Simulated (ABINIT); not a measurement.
# How ZrO2 (Cubic zirconia) absorbs and reflects light

Wanted: where ZrO2 (Cubic zirconia) starts to absorb, how strongly, and its refractive index. The cell comes from an older database entry, whose edges can differ from later determinations, mostly by under a per cent.

Program: ABINIT 10.8.3. Level of theory: DFT, LDA, plane waves with norm-conserving potentials (PseudoDojo 0.4.1), scalar-relativistic, independent-particle linear optical response without local fields. Results are calculated unless marked as measured.

The database entry behind the starting cell differs from later determinations by our own check (about 0.5 % short), so it need not match the best structure at ambient conditions.

## (1) The starting structure

Symmetry: Fm-3m, No. 225, cubic system. Conventional cell: a = 5.070 Å, b = 5.070 Å, c = 5.070 Å, α = 90.00°, β = 90.00°, γ = 90.00°. Nearest to Zr lie 8 O at 2.20 Å. O has 4 Zr at 2.20 Å nearest. Farther neighbours and most contacts between anions are not listed.

## (2) Ground state, bands and velocity matrix elements

The self-consistent density comes first; it also tells whether there is a gap, which decides the occupations and the need for a Drude term.

This step: DFT, LDA, plane waves with norm-conserving potentials (PseudoDojo 0.4.1), scalar-relativistic, ground state, bands at fixed density and velocity matrix elements (ABINIT 10.8.3).

File run.abi:

```
# ground state, bands on a dense mesh, and the derivatives d/dk of the wave functions
ndtset 3

ngkpt1 8 8 8
shiftk1 0.0 0.0 0.0
tolvrs1 1.0d-12
nband1 16
prtden1 1

iscf2 -2
getden2 1
ngkpt2 11 11 11
shiftk2 0.0 0.0 0.0
kptopt2 1
nband2 28
nbdbuf2 4
tolwfr2 1.0d-14

optdriver3 8
wfk_task3 "wfk_ddk"
prtevk3 1
getwfk3 2
getden3 1
iscf3 -2
ngkpt3 11 11 11
shiftk3 0.0 0.0 0.0
kptopt3 1
nband3 28

nshiftk 1
occopt 3
tsmear 0.001837
ecut 45.0
nstep 80
iomode 3
chksymbreak 0
chkprim 0
chksymtnons 0
acell 3*1.0 Angstrom
rprim
  0.000000000000 2.535000000000 2.535000000000
  2.535000000000 0.000000000000 2.535000000000
  2.535000000000 2.535000000000 0.000000000000
natom 3
ntypat 2
znucl 40 8
typat 1 2 2
xred
  0.000000000000 0.000000000000 0.000000000000
  0.750000000000 0.750000000000 0.750000000000
  0.250000000000 0.250000000000 0.250000000000
pseudos "Zr.upf, O.upf"
```

Run with:

```sh
$ mpirun -n 4 abinit run.abi
```

Numbers of over 12 decimals in the logs are rounded to 6 here.

Log:

```text
DATASET    1 : space group Fm -3 m (#225); Bravais cF (face-center cubic)
 DATASET    2 : space group Fm -3 m (#225); Bravais cF (face-center cubic)
 DATASET    3 : space group Fm -3 m (#225); Bravais cF (face-center cubic)
            ngfft          45      45      45
                         0.04688    0.04688    0.04688    0.04688    0.04688    0.02344
                         0.01172    0.04688    0.04688    0.04688    0.02344    0.01172
                         0.04688    0.02344    0.00586    0.04688    0.09375    0.04688
                         0.04688    0.09375    0.04688    0.02344    0.01172
                         0.00451    0.01803    0.01803    0.01803    0.01803    0.01803
                         0.01803    0.01803    0.01803    0.00902    0.00451    0.01803
                         0.01803    0.01803    0.01803    0.01803    0.01803    0.00902
                         0.00451    0.01803    0.01803    0.01803    0.01803    0.00902
                         0.00451    0.01803    0.01803    0.00902    0.00451    0.00902
                         0.01803    0.03606    0.03606    0.03606    0.01803    0.03606
                         0.03606    0.03606    0.03606    0.01803    0.01803    0.03606
                         0.00451    0.01803    0.01803    0.01803    0.01803    0.01803
                         0.01803    0.01803    0.01803    0.00902    0.00451    0.01803
                         0.01803    0.01803    0.01803    0.01803    0.01803    0.00902
                         0.00451    0.01803    0.01803    0.01803    0.01803    0.00902
                         0.00451    0.01803    0.01803    0.00902    0.00451    0.00902
                         0.01803    0.03606    0.03606    0.03606    0.01803    0.03606
[...]
== DATASET  1 ==================================================================
 Real(R)+Recip(G) space primitive vectors, cartesian coordinates (Bohr,Bohr^-1):
 R(1)=  0.0000000  4.7904557  4.7904557  G(1)= -0.1043742  0.1043742  0.1043742
 R(2)=  4.7904557  0.0000000  4.7904557  G(2)=  0.1043742 -0.1043742  0.1043742
 R(3)=  4.7904557  4.7904557  0.0000000  G(3)=  0.1043742  0.1043742 -0.1043742
 Unit cell volume ucvol=  2.1986722E+02 bohr^3
 Angles (23,13,12)=  6.00000000E+01  6.00000000E+01  6.00000000E+01 degrees
 getcut: wavevector=  0.0000  0.0000  0.0000  ngfft=  45  45  45
     iter   Etot(hartree)      deltaE(h)  residm     vres2
 ETOT  1  -83.599765636681    -8.360E+01 1.217E-01 1.982E+03
 ETOT  2  -83.121396810724     4.784E-01 5.613E-02 4.620E+03
 ETOT  3  -83.916018013088    -7.946E-01 1.185E-02 9.773E+01
 ETOT  4  -83.927139840449    -1.112E-02 2.524E-03 2.054E+01
 ETOT  5  -83.929043967609    -1.904E-03 2.344E-03 3.044E+00
 ETOT  6  -83.929575195437    -5.312E-04 1.477E-03 2.228E-02
 ETOT  7  -83.929576664654    -1.469E-06 5.297E-03 1.059E-02
 ETOT  8  -83.929578462854    -1.798E-06 1.512E-03 1.047E-04
 ETOT  9  -83.929578475628    -1.277E-08 4.618E-03 5.289E-07
 ETOT 10  -83.929578475734    -1.055E-10 6.902E-04 2.880E-08
 ETOT 11  -83.929578475736    -2.899E-12 1.761E-03 2.292E-10
 ETOT 12  -83.929578475738    -1.464E-12 2.073E-04 1.326E-12
 ETOT 13  -83.929578475735     2.657E-12 4.878E-04 2.111E-14
 At SCF step   13       vres2   =  2.11E-14 < tolvrs=  1.00E-12 =>converged.
 Cartesian components of stress tensor (hartree/bohr^3)
  sigma(1 1)=  2.36348745E-04  sigma(3 2)=  0.00000000E+00
  sigma(2 2)=  2.36348745E-04  sigma(3 1)=  0.00000000E+00
  sigma(3 3)=  2.36348745E-04  sigma(2 1)=  0.00000000E+00
 Mean square residual over all n,k,spin=   24.633E-07; max=  48.785E-05
 Fermi (or HOMO) energy (hartree) =   0.35863   Average Vxc (hartree)=  -0.46200
 Eigenvalues (hartree) for nkpt=  29  k points:
 kpt#   1, nband= 16, wtk=  0.00195, kpt=  0.0000  0.0000  0.0000 (reduced coord)
  -1.45772   -0.64501   -0.64501   -0.64501   -0.35932   -0.25889    0.10365    0.10365
   0.10365    0.27985    0.27985    0.27985    0.42066    0.42066    0.53852    0.65009
   2.00000    2.00000    2.00000    2.00000    2.00000    2.00000    2.00000    2.00000
   2.00000    2.00000    2.00000    2.00000    0.00000    0.00000    0.00000    0.00000
kinetic             :  3.65531895368674E+01
hartree             :  1.32645306825761E+01
xc                  : -1.83146259331512E+01
Ewald energy        : -6.78301088959846E+01
psp_core            :  3.43039683731402E+00
local_psp           : -5.09218791988460E+01
non_local_psp       : -1.11081504511019E-01
internal            : -8.39295784757352E+01
'-kT*entropy'       :  1.87942934344110E-15
total_energy        : -8.39295784757352E+01
total_energy_eV     : -2.28384017736561E+03
 Cartesian components of stress tensor (hartree/bohr^3)
  sigma(1 1)=  2.36348745E-04  sigma(3 2)=  0.00000000E+00
  sigma(2 2)=  2.36348745E-04  sigma(3 1)=  0.00000000E+00
  sigma(3 3)=  2.36348745E-04  sigma(2 1)=  0.00000000E+00
-Cartesian components of stress tensor (GPa)         [Pressure= -6.9536E+00 GPa]
== DATASET  2 ==================================================================
 Real(R)+Recip(G) space primitive vectors, cartesian coordinates (Bohr,Bohr^-1):
 R(1)=  0.0000000  4.7904557  4.7904557  G(1)= -0.1043742  0.1043742  0.1043742
 R(2)=  4.7904557  0.0000000  4.7904557  G(2)=  0.1043742 -0.1043742  0.1043742
 R(3)=  4.7904557  4.7904557  0.0000000  G(3)=  0.1043742  0.1043742 -0.1043742
 Unit cell volume ucvol=  2.1986722E+02 bohr^3
 Angles (23,13,12)=  6.00000000E+01  6.00000000E+01  6.00000000E+01 degrees
 getcut: wavevector=  0.0000  0.0000  0.0000  ngfft=  45  45  45
 Mean square residual over all n,k,spin=   43.599E-16; max=  99.890E-16
 Eigenvalues (hartree) for nkpt=  56  k points:
 kpt#   1, nband= 28, wtk=  0.00075, kpt=  0.0000  0.0000  0.0000 (reduced coord)
  -1.45772   -0.64501   -0.64501   -0.64501   -0.35932   -0.25889    0.10365    0.10365
   0.10365    0.27985    0.27985    0.27985    0.42066    0.42066    0.53852    0.65009
   0.65009    0.65009    0.82222    0.82222    0.82222    1.13173    1.17908    1.17908
   1.31896    1.31896    1.31897    1.36829
== DATASET  3 ==================================================================
            ngfft          45      45      45
[...]
0.04688    0.09375    0.04688    0.02344    0.01172
[...]
0.03606    0.03606    0.03606    0.01803    0.01803    0.03606
                         0.00451    0.01803    0.01803    0.01803    0.01803    0.01803
                         0.01803    0.01803    0.01803    0.00902    0.00451    0.01803
                         0.01803    0.01803    0.01803    0.01803    0.01803    0.00902
                         0.00451    0.01803    0.01803    0.01803    0.01803    0.00902
                         0.00451    0.01803    0.01803    0.00902    0.00451    0.00902
                         0.01803    0.03606    0.03606    0.03606    0.01803    0.03606
                         0.03606    0.03606    0.03606    0.01803    0.01803    0.03606
[shortened to cell, iterations, levels, energies and stress; the echo of variables, forces, comments, warnings and credits are left out]
```

Wall time 52 s (4 MPI ranks of Arm Neoverse V2, shared host); peak memory 0.12 GiB; 3.4 min of CPU time.

Read-outs, printed or worked out from the files:

* total energy: -83.93 Ha
* gap on the k-mesh: 3.319 eV
* direct gap on the mesh: 3.817 eV

There is a gap, 3.32 eV on this mesh (points off the mesh can give less), so no carriers' term is needed.

## (3) Optical response

The spectrum is a sum over vertical transitions between filled and empty bands at the fixed density, so many empty bands are needed.

This step: DFT, LDA, plane waves with norm-conserving potentials (PseudoDojo 0.4.1), scalar-relativistic, independent-particle linear optical response without local fields (ABINIT 10.8.3).

File optic.abi:

```
&FILES
 ddkfile_1 = 'runo_DS3_1_EVK.nc',
 ddkfile_2 = 'runo_DS3_2_EVK.nc',
 ddkfile_3 = 'runo_DS3_3_EVK.nc',
 wfkfile = 'runo_DS2_WFK.nc'
/
&PARAMETERS
 broadening = 0.001470,
 domega = 0.0014700,
 maxomega = 0.58799,
 scissor = 0.0,
 tolerance = 0.002,
 nband_sum = 24
/
&COMPUTATIONS
 num_lin_comp = 1,
 lin_comp = 11,
 num_nonlin_comp = 0,
 num_linel_comp = 0,
 num_nonlin2_comp = 0
/
```

Run with:

```sh
$ optic optic.abi
```

Log:

```text

 OPTIC has originally been developed by
 S. Sharma, J. K. Dewhurst and C. Ambrosch-Draxl, Phys. Rev. B 67, 165332 (2003), and
 S. Sharma and C. Ambrosch-Draxl, Physica Scripta T 109 (2004).

 rprimd(bohr)      =   0.00000   4.79046   4.79046
                       4.79046   0.00000   4.79046
                       4.79046   4.79046   0.00000
 natom             =       3
 nkpt,mband        =      56      28
 ecut              =  45.00000 Ha
 newocc: new Fermi energy is       0.341166 , with nelect=     24.000000, Number of bisection calls: 3
 Fermi level: 9.2836  (eV)

 fermie            =   0.34117 Ha   9.28359 eV
 Scissor shift     =   0.00000 Ha
 Tolerance on closeness to singularities     =   0.00200 Ha
 Smearing factor      =   0.00147 Ha
 Will use the antiresonant approximation (meaning that the antiresonant terms are neglected)
 Will not perform the bands decomposition
 linear coeffs to be calculated :
 11
 non-linear coeffs to be calculated :

 electronic part of electro-optic coeffs to be calculated :

 non-linear coeffs (V2) to be calculated :

 linear optic matrix elements will be printed :0
 optic : Call pmat2cart
 No scissor shift to be applied. Returning to main optic routine.
 optic : Call linopt
  linopt            1           1
 calculated the component:           1           1   of dielectric function
  with broadening:         (0.000000,1.46999999999999995E-003)
 and scissors shift:   0.000000
 energy window:   73.681129      eV   2.707732      Ha
 optic : Call nlinopt
 optic : Call linelop
 optic : Call nonlinopt

================================================================================

 Calculation completed.
-
program: optic
version: 10.8.3
start_datetime:
end_datetime:
overall_cpu_time:           0.1
overall_wall_time:           0.1
mpi_procs: 1
omp_threads: 1
...
```

Wall time 0.58 s (1 thread); peak memory 0.05 GiB.

Read-outs, printed or worked out from the files:

* electronic dielectric constant ε∞, mean over x, y and z (by symmetry where fewer were run): 5.866

The Im ε, E ∥ x has structure finer than the step of the table below, so its rows give means over 0.5 eV, whole bins alone (the curve runs from 0.0400 to 15.9 eV). Peaks (eV: height): 6.24: 9.73, 7.12: 10.7, 7.48: 12.7, 7.68: 12.0, 7.88: 12.8, 8.20: 15.1, 8.60: 12.8.

Sum at mesh points, not converged in k; values under the direct gap are tails of Lorentzian lines. Im ε, E ∥ x against photon energy; means over each step:

| photon energy (eV) | Im ε, E ∥ x |
| --- | --- |
| 0.5 | 0.00394 |
| 1.0 | 0.00827 |
| 1.5 | 0.0135 |
| 2.0 | 0.0206 |
| 2.5 | 0.0315 |
| 3.0 | 0.0529 |
| 3.5 | 0.141 |
| 4.0 | 2.23 |
| 4.5 | 3.40 |
| 5.0 | 4.46 |
| 5.5 | 4.76 |
| 6.0 | 4.87 |
| 6.5 | 5.57 |
| 7.0 | 7.43 |
| 7.5 | 10.2 |
| 8.0 | 12.1 |
| 8.5 | 11.0 |
| 9.0 | 7.68 |
| 9.5 | 4.97 |
| 10.0 | 4.65 |
| 10.5 | 3.77 |
| 11.0 | 3.56 |
| 11.5 | 2.26 |
| 12.0 | 1.76 |
| 12.5 | 1.04 |
| 13.0 | 0.503 |
| 13.5 | 0.359 |
| 14.0 | 0.635 |
| 14.5 | 0.810 |
| 15.0 | 0.829 |
| 15.5 | 1.10 |

The reflectivity at normal incidence, E ∥ x has structure finer than the step of the table below, so its rows give means over 0.5 eV, whole bins alone (the curve runs from 0.0400 to 15.9 eV). Peaks (eV: height): 8.92: 57.9, 10.00: 50.7, 10.28: 52.8, 11.00: 54.3, 11.44: 57.2, 12.80: 70.4, 13.32: 53.4.

Sum at mesh points, not converged in k. Table of reflectivity at normal incidence, E ∥ x by photon energy; means over each step:

| photon energy (eV) | reflectivity at normal incidence, E ∥ x (%) |
| --- | --- |
| 0.5 | 17.3 |
| 1.0 | 17.6 |
| 1.5 | 18.0 |
| 2.0 | 18.5 |
| 2.5 | 19.4 |
| 3.0 | 20.7 |
| 3.5 | 23.1 |
| 4.0 | 27.7 |
| 4.5 | 25.5 |
| 5.0 | 26.8 |
| 5.5 | 26.2 |
| 6.0 | 27.3 |
| 6.5 | 27.5 |
| 7.0 | 32.2 |
| 7.5 | 36.7 |
| 8.0 | 41.2 |
| 8.5 | 45.6 |
| 9.0 | 51.3 |
| 9.5 | 46.2 |
| 10.0 | 43.6 |
| 10.5 | 39.1 |
| 11.0 | 48.0 |
| 11.5 | 50.2 |
| 12.0 | 48.8 |
| 12.5 | 57.3 |
| 13.0 | 56.9 |
| 13.5 | 34.6 |
| 14.0 | 8.18 |
| 14.5 | 5.88 |
| 15.0 | 6.21 |
| 15.5 | 7.76 |

The loss function −Im 1/ε at q → 0, E ∥ x has structure finer than the step of the table below, so its rows give means over 0.5 eV, whole bins alone (the curve runs from 0.0400 to 15.9 eV). Peaks (eV: height): 13.20: 1.23, 13.64: 3.60, 13.84: 1.84, 15.68: 0.851.

Sum at mesh points, not converged in k; values under the direct gap are tails of Lorentzian lines. Loss function −Im 1/ε at q → 0, E ∥ x against energy loss; means over each step:

| energy loss (eV) | loss function −Im 1/ε at q → 0, E ∥ x |
| --- | --- |
| 1.0 | 2.3e-4 |
| 1.5 | 3.6e-4 |
| 2.0 | 5.2e-4 |
| 2.5 | 7.1e-4 |
| 3.0 | 0.00103 |
| 3.5 | 0.00202 |
| 4.0 | 0.0203 |
| 4.5 | 0.0441 |
| 5.0 | 0.0535 |
| 5.5 | 0.0648 |
| 6.0 | 0.0572 |
| 6.5 | 0.0721 |
| 7.0 | 0.0609 |
| 7.5 | 0.0708 |
| 8.0 | 0.0741 |
| 8.5 | 0.0895 |
| 9.0 | 0.107 |
| 9.5 | 0.159 |
| 10.0 | 0.175 |
| 10.5 | 0.227 |
| 11.0 | 0.183 |
| 11.5 | 0.229 |
| 12.0 | 0.282 |
| 12.5 | 0.294 |
| 13.0 | 0.603 |
| 13.5 | 2.02 |
| 14.0 | 1.20 |
| 14.5 | 0.814 |
| 15.0 | 0.733 |
| 15.5 | 0.682 |

Optical constants at common wavelengths, from n + ik = √ε:

| wavelength (nm) | n | k | R (%) | 1/α |
| --- | --- | --- | --- | --- |
| 1064 | 2.45 | 0.002 | 17.7 | 42 µm |
| 532 | 2.55 | 0.005 | 19.1 | 8.0 µm |
| 450 | 2.62 | 0.008 | 20.0 | 4.7 µm |
| 365 | 2.79 | 0.017 | 22.3 | 1.8 µm |
| 308 | 3.22 | 0.305 | 28.1 | 80 nm |
| 248 | 2.98 | 0.742 | 27.3 | 27 nm |
| 193 | 2.60 | 0.823 | 23.8 | 19 nm |

Below the direct gap, k and the depth come from the tails of the Lorentzian lines, not from transitions.

Rows near the edge hang on the gap, which this functional as a rule makes too small, and phonon-assisted absorption is left out.

## (4) What came out

```json
{
 "electronic dielectric constant ε∞, mean over x, y and z (by symmetry where fewer were run) (independent particles)": "5.87"
}
```

At this level (LDA, independent particles) ZrO2 has ε∞ = 5.87 and n = 2.43 at 1550 nm. On the mesh the gap is 3.32 eV and the least direct gap 3.82 eV, so on this mesh the band edges lie at different points. Excitons and phonon-assisted transitions are missing, and so are local fields; LDA gaps are as a rule too small, which pulls the onset down and ε∞ up. The sum runs over mesh points 0.20 Å⁻¹ apart with no interpolation, so peaks are partly noise of the mesh and static values carry its error.

[Logs are printed without paths, hosts, clocks, repeated set-up lines and the standing remarks that a program may print on its own settings, such as how far it seeks lower states.]

[Hosts, paths, dates, database ids (printed as entryN), source tags and the programs' standing remarks are cut or masked in the printed files.]
